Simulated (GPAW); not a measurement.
**Dielectric function and optical constants of TiSe2**

Aim: the dielectric function of TiSe2, and the optical constants that follow from it. The cell comes from an older database entry, whose edges can differ from later determinations, mostly by under a per cent.

Calculated with GPAW 26.7.0; DFT, PBE, plane-wave PAW (GPAW data sets), scalar-relativistic, RPA, optical limit.

This is a report of a sequence of runs, with most program output left out.

### Step 1. The structure

The structure is trigonal, space group P-3m1 (No. 164). Conventional cell: a = 3.536 Å, b = 3.536 Å, c = 6.004 Å, α = 90.00°, β = 90.00°, γ = 120.00°. Nearest to Se lie 3 Ti at 2.55 Å. Ti has 6 Se at 2.55 Å nearest. Farther neighbours and most contacts between anions are not listed.

### Step 2. Ground state

The self-consistent density comes first; it also tells whether there is a gap, which decides the occupations and the need for a Drude term.

This step: DFT, PBE, plane-wave PAW (GPAW data sets), scalar-relativistic, ground state (GPAW 26.7.0).

Input file gs.py:

```python
from ase import Atoms
from ase.dft.bandgap import bandgap
from gpaw import GPAW, PW, FermiDirac

atoms = Atoms(['Se', 'Se', 'Ti'],
              cell=[[3.536000000010, 0.000000000000, 0.000000000000],
                    [-1.768000000005, 3.062265827791, 0.000000000000],
                    [0.000000000000, 0.000000000000, 6.004000000000]],
              scaled_positions=[[0.666666666667, 0.333333333333, 0.744800000000],
                                [0.333333333333, 0.666666666667, 0.255200000000],
                                [0.000000000000, 0.000000000000, 0.000000000000]],
              pbc=[True, True, True])
atoms.calc = GPAW(mode=PW(500), xc='PBE', kpts={'size': (7, 7, 4), 'gamma': True},
                  occupations=FermiDirac(0.05), maxiter=150, txt='gs.txt')
print('energy (eV)', atoms.get_potential_energy())
print('Fermi level (eV)', atoms.calc.get_fermi_level())
print('valence electrons', atoms.calc.get_number_of_electrons())
print('gap (eV)', bandgap(atoms.calc, output=None)[0])
print('direct gap (eV)', bandgap(atoms.calc, direct=True, output=None)[0])
atoms.calc.write('gs.gpw')
```

Run with:

```console
$ OMP_NUM_THREADS=1 python gs.py
```

Elapsed: 11 s, on 1 thread of Arm Neoverse V2, shared host; peak memory 0.16 GiB.

This step gave:

| Property | Result |
| --- | --- |
| energy | -16.96 eV |
| Fermi energy | 6.362 eV |
| electrons | 24 |

There are states at the Fermi level within the smearing, so the occupations stay smeared and the carriers get a Drude term.

### Step 3. Bands for the response

At the fixed density, many empty bands are solved on the mesh of the response, since the spectrum sums over them.

This step: DFT, PBE, plane-wave PAW (GPAW data sets), scalar-relativistic, bands at fixed density (GPAW 26.7.0).

Input file nscf.py:

```python
from ase.dft.bandgap import bandgap
from gpaw import GPAW, FermiDirac

calc = GPAW('gs.gpw').fixed_density(kpts={'size': (10, 10, 5), 'gamma': True}, nbands=50, convergence={'bands': 44},
                                    occupations=FermiDirac(0.05), txt='nscf.txt')
print('gap (eV)', bandgap(calc, output=None)[0])
print('direct gap (eV)', bandgap(calc, direct=True, output=None)[0])
print('top band over the Fermi level (eV)', min(calc.get_eigenvalues(kpt=k)[43] for k in range(len(calc.get_ibz_k_points()))) - calc.get_fermi_level())
calc.write('full.gpw', mode='all')
```

Run with:

```console
$ OMP_NUM_THREADS=1 python nscf.py
```

Elapsed: 72 s, on 1 thread; peak memory 0.25 GiB.

### Step 4. Dielectric function, RPA

Transitions between filled and empty bands, summed over the zone, give the optical response, so mesh, band count and broadening shape it.

The induced potential is part of this response.

This step: DFT, PBE, plane-wave PAW (GPAW data sets), scalar-relativistic, RPA, optical limit (GPAW 26.7.0).

Input file df.py:

```python
from gpaw.response.df import DielectricFunction

df = DielectricFunction('full.gpw', frequencies={'type': 'nonlinear', 'domega0': 0.03, 'omega2': 8},
                        ecut=60,
                        eta=0.2,
                        nbands=44,
                        rate=0.1,
                        txt='df.txt')
for direction in ['x', 'z']:
    df.get_dielectric_function(xc='RPA', direction=direction, filename=f'df_{direction}.csv')
```

Run with:

```console
$ OMP_NUM_THREADS=1 python df.py
```

It took 15 s on 1 thread; peak memory 0.34 GiB.

Some rows of df_x.csv (energy; Re and Im without local fields; Re and Im with them):

```text
0.000000, 132.054674, -0.000000, 131.082507, -0.000000
0.555532, 30.000416, 10.617166, 28.850079, 10.260687
1.143969, 13.634883, 26.543926, 13.529641, 25.695994
1.768324, -0.398983, 11.108072, -0.761161, 11.158798
2.431988, 4.494751, 8.732550, 3.845873, 8.654915
3.138794, 4.961548, 9.575016, 4.289159, 8.993134
3.893091, 1.977241, 9.689380, 1.861794, 8.928900
4.699832, -0.919508, 7.946631, -0.697056, 7.812420
5.564682, -1.114376, 5.052357, -1.277282, 5.080871
6.494155, -0.117795, 2.535474, -0.451243, 2.477551
7.495775, 2.003510, 2.756043, 1.398570, 2.581394
8.578281, 1.607598, 4.913631, 1.058254, 4.148660
9.751884, -0.530362, 4.757201, -0.563811, 3.840377
11.028587, -0.902549, 3.340135, -0.511039, 2.366887
12.422601, -1.049523, 2.246739, -0.510390, 1.836659
13.950874, -1.030541, 1.876342, -0.217701, 1.573924
15.633783, -0.813727, 0.830213, -0.313701, 0.956871
17.496047, -0.324281, 0.482969, -0.120782, 0.752452
19.567954, 0.023295, 0.281551, 0.083475, 0.434712
```

Sum at mesh points, not converged in k. The Im ε by photon energy; read off at these points:

| photon energy (eV) | E ∥ x | E ∥ z |
| --- | --- | --- |
| 0.50 | 8.87 | 3.45 |
| 1.00 | 25.0 | 4.13 |
| 1.14 | 25.7 | 4.22 |
| 1.50 | 21.4 | 5.39 |
| 1.59 | 17.8 | 5.70 |
| 2.00 | 8.89 | 3.81 |
| 2.50 | 8.49 | 3.91 |
| 3.00 | 8.54 | 4.20 |
| 3.50 | 9.19 | 4.78 |
| 4.00 | 8.83 | 4.51 |
| 4.50 | 8.27 | 4.96 |
| 5.00 | 6.37 | 4.95 |
| 5.50 | 5.26 | 4.58 |
| 6.00 | 3.73 | 3.80 |
| 6.50 | 2.47 | 3.95 |
| 7.00 | 2.29 | 3.38 |
| 7.50 | 2.59 | 3.83 |
| 8.00 | 3.36 | 4.80 |
| 8.50 | 4.07 | 6.64 |
| 8.70 | 4.24 | 5.91 |
| 9.00 | 4.11 | 5.95 |
| 9.50 | 3.88 | 4.37 |
| 10.00 | 3.31 | 3.07 |
| 10.50 | 2.52 | 3.05 |
| 11.00 | 2.38 | 2.88 |
| 11.50 | 2.20 | 2.60 |
| 12.00 | 2.09 | 2.27 |
| 12.50 | 1.82 | 2.12 |
| 13.00 | 1.65 | 2.06 |
| 13.50 | 1.35 | 1.97 |
| 14.00 | 1.59 | 1.75 |
| 14.50 | 1.28 | 1.64 |
| 15.00 | 1.15 | 1.34 |
| 15.50 | 1.01 | 1.15 |
| 16.00 | 0.885 | 0.988 |
| 16.50 | 0.913 | 0.839 |
| 17.00 | 0.847 | 0.792 |
| 17.50 | 0.752 | 0.705 |
| 18.00 | 0.641 | 0.690 |
| 18.50 | 0.596 | 0.641 |
| 19.00 | 0.477 | 0.619 |
| 19.50 | 0.436 | 0.592 |
| 20.00 | 0.377 | 0.432 |
| 20.50 | 0.401 | 0.408 |
| 21.00 | 0.360 | 0.365 |
| 21.50 | 0.320 | 0.320 |

Values under 1 per cm are given as 1; sum at mesh points, not converged in k. Absorption coefficient against photon energy:

| photon energy (eV) | E ∥ x (1/cm) | E ∥ z (1/cm) |
| --- | --- | --- |
| 1.01 | 2.6e5 | 72029 |
| 1.99 | 3.7e5 | 1.5e5 |
| 3.02 | 4.9e5 | 2.5e5 |
| 3.98 | 7.7e5 | 3.9e5 |
| 4.98 | 1.0e6 | 5.7e5 |
| 6.02 | 1.0e6 | 6.4e5 |
| 6.99 | 6.4e5 | 6.4e5 |
| 8.03 | 8.3e5 | 9.3e5 |
| 9.02 | 1.3e6 | 1.6e6 |
| 10.03 | 1.5e6 | 1.4e6 |
| 11.03 | 1.4e6 | 1.4e6 |
| 12.02 | 1.4e6 | 1.4e6 |
| 13.00 | 1.4e6 | 1.4e6 |
| 14.04 | 1.4e6 | 1.5e6 |
| 14.96 | 1.3e6 | 1.5e6 |
| 16.03 | 1.2e6 | 1.4e6 |
| 16.96 | 1.3e6 | 1.3e6 |
| 18.05 | 1.1e6 | 1.1e6 |
| 18.97 | 9.5e5 | 1.1e6 |
| 20.06 | 7.2e5 | 9.0e5 |
| 20.95 | 7.1e5 | 7.5e5 |

Sum at mesh points, not converged in k. Table of Im ε, E ∥ x by photon energy; read off at these points:

| photon energy (eV) | without local fields | with local fields |
| --- | --- | --- |
| 0.50 | 9.14 | 8.87 |
| 1.00 | 26.0 | 25.0 |
| 1.14 | 26.5 | 25.7 |
| 1.50 | 21.4 | 21.4 |
| 2.00 | 8.90 | 8.89 |
| 2.50 | 8.61 | 8.49 |
| 3.00 | 9.00 | 8.54 |
| 3.50 | 9.94 | 9.19 |
| 4.00 | 9.57 | 8.83 |
| 4.50 | 8.58 | 8.27 |
| 5.00 | 6.37 | 6.37 |
| 5.50 | 5.23 | 5.26 |
| 6.00 | 3.73 | 3.73 |
| 6.50 | 2.53 | 2.47 |
| 7.00 | 2.36 | 2.29 |
| 7.50 | 2.76 | 2.59 |
| 8.00 | 3.79 | 3.36 |
| 8.50 | 4.80 | 4.07 |
| 8.77 | 5.05 | 4.24 |
| 9.00 | 4.90 | 4.11 |
| 9.50 | 4.88 | 3.88 |
| 10.00 | 4.16 | 3.31 |
| 10.50 | 3.48 | 2.52 |
| 11.00 | 3.36 | 2.38 |
| 11.50 | 3.06 | 2.20 |
| 12.00 | 2.51 | 2.09 |
| 12.50 | 2.23 | 1.82 |
| 13.00 | 1.92 | 1.65 |
| 13.50 | 1.67 | 1.35 |
| 14.00 | 1.83 | 1.59 |
| 14.50 | 1.21 | 1.28 |
| 15.00 | 1.13 | 1.15 |
| 15.50 | 0.904 | 1.01 |
| 16.00 | 0.720 | 0.885 |
| 16.50 | 0.618 | 0.913 |
| 17.00 | 0.521 | 0.847 |
| 17.50 | 0.482 | 0.752 |
| 18.00 | 0.398 | 0.641 |
| 18.50 | 0.364 | 0.596 |
| 19.00 | 0.310 | 0.477 |
| 19.50 | 0.283 | 0.436 |
| 20.00 | 0.251 | 0.377 |
| 20.50 | 0.281 | 0.401 |
| 21.00 | 0.222 | 0.360 |
| 21.50 | 0.212 | 0.320 |

The loss function −Im 1/ε at q → 0 has structure finer than the step of the table below, so its rows give means over 1 eV, whole bins alone (the curve runs from 0.305 to 21.9 eV). Peaks (eV: height): E ∥ x 19.9: 2.40; E ∥ z 20.2: 2.46.

Sum at mesh points, not converged in k. Loss function −Im 1/ε at q → 0 against energy loss; means over each step:

```
energy loss (eV)   E ∥ x   E ∥ z
               1  0.0259  0.0488
               2  0.0900  0.0799
               3  0.0947  0.0832
               4   0.108   0.110
               5   0.151   0.140
               6   0.254   0.185
               7   0.388   0.178
               8   0.244   0.143
               9   0.246   0.177
              10   0.293   0.291
              11   0.406   0.341
              12   0.455   0.424
              13   0.571   0.474
              14   0.645   0.524
              15   0.798   0.628
              16    1.03   0.891
              17    1.16    1.21
              18    1.49    1.42
              19    2.03    1.63
              20    2.22    2.16
              21    2.04    2.28
```

The reflectivity at normal incidence has structure finer than the step of the table below, so its rows give means over 0.5 eV, whole bins alone (the curve runs from 0.305 to 21.9 eV). Peaks (eV: height): E ∥ x 1.49: 54.3, 4.84: 40.5, 10.03: 32.7, 14.49: 28.8; E ∥ z 0.65: 29.4, 9.48: 35.5, 15.63: 30.8, 19.81: 21.3.

Sum at mesh points, not converged in k. Reflectivity at normal incidence against photon energy; means over each step:

```csv
photon energy (eV),E ∥ x (%),E ∥ z (%)
1.0,52.8,27.1
1.5,52.8,26.8
2.0,37.2,22.5
2.5,33.4,22.2
3.0,33.6,23.5
3.5,35.8,23.8
4.0,37.0,22.7
4.5,39.1,23.7
5.0,39.5,23.8
5.5,37.6,22.9
6.0,37.2,19.7
6.5,26.6,19.2
7.0,15.8,17.8
7.5,14.7,19.6
8.0,18.1,23.3
8.5,23.0,30.1
9.0,26.5,32.8
9.5,27.6,35.0
10.0,32.1,29.8
10.5,29.2,26.9
11.0,27.4,27.6
11.5,25.8,27.5
12.0,28.1,26.7
12.5,27.0,24.5
13.0,27.1,23.5
13.5,24.4,26.1
14.0,23.0,25.9
14.5,27.8,28.3
15.0,24.9,29.5
15.5,26.1,30.2
16.0,22.5,27.9
16.5,21.2,26.1
17.0,22.9,25.4
17.5,22.3,21.3
18.0,22.3,19.6
18.5,21.8,19.7
19.0,20.6,18.0
19.5,17.6,19.3
20.0,15.1,20.0
20.5,11.9,15.3
21.0,12.1,14.3
21.5,9.94,12.1
```

At chosen wavelengths:

```csv
wavelength (nm),n x,k x,R (%) x,1/α x,n z,k z,R (%) z,1/α z
1550,5.55,1.942,52.4,63 nm,3.06,0.796,28.5,155 nm
1064,4.55,2.824,53.1,30 nm,2.94,0.725,26.7,117 nm
800,3.06,3.190,54.1,20 nm,2.83,0.995,27.7,64 nm
532,2.59,1.679,34.1,25 nm,2.55,0.785,22.8,54 nm
450,2.59,1.579,32.7,23 nm,2.51,0.711,21.7,50 nm
365,2.57,1.755,35.0,17 nm,2.46,0.980,23.9,30 nm
248,1.62,1.969,39.7,10 nm,2.19,1.128,23.5,18 nm
```

In reflection the computed colour is grey: x = 0.318, y = 0.333, luminous reflectivity 28 %.

### Step 5. Summary of results

At this level (PBE, RPA) TiSe2 is a metal. The mesh is too coarse to trust the carriers' weight, the reflectivity or the colour to better than tens of per cent. In reflection the computed colour is grey: x = 0.318, y = 0.333, luminous reflectivity 28 %. The carriers' damping of 0.1 eV is typed, not computed; it shapes the response at the lowest energies. The run has no spin polarisation; magnetic order or correlation, untested here, could change the spectrum. In this version of GPAW the matrix elements of the optical limit are incomplete, which can lower ε − 1 by up to a tenth where first-row anions or d states rule, and shift it by more in d metals. GPAW's carrier term has the form −ωp²/(ω + i·rate)², which damps like twice the rate and fails at low energy, so the curves leave the lowest energies out. The sum runs over mesh points 0.21 Å⁻¹ apart with no interpolation, so peaks are partly noise of the mesh, and the Drude plasma energy, a sum over the Fermi surface, isn't converged.

[Machine, clock and banner lines and Python warnings are left out of the logs.]

[Logs are printed without paths, hosts, clocks, repeated set-up lines and the standing remarks that a program may print on its own settings, such as how far it seeks lower states.]

[Hosts, paths, dates, database ids (printed as entryN), source tags and the programs' standing remarks are cut or masked in the printed files.]
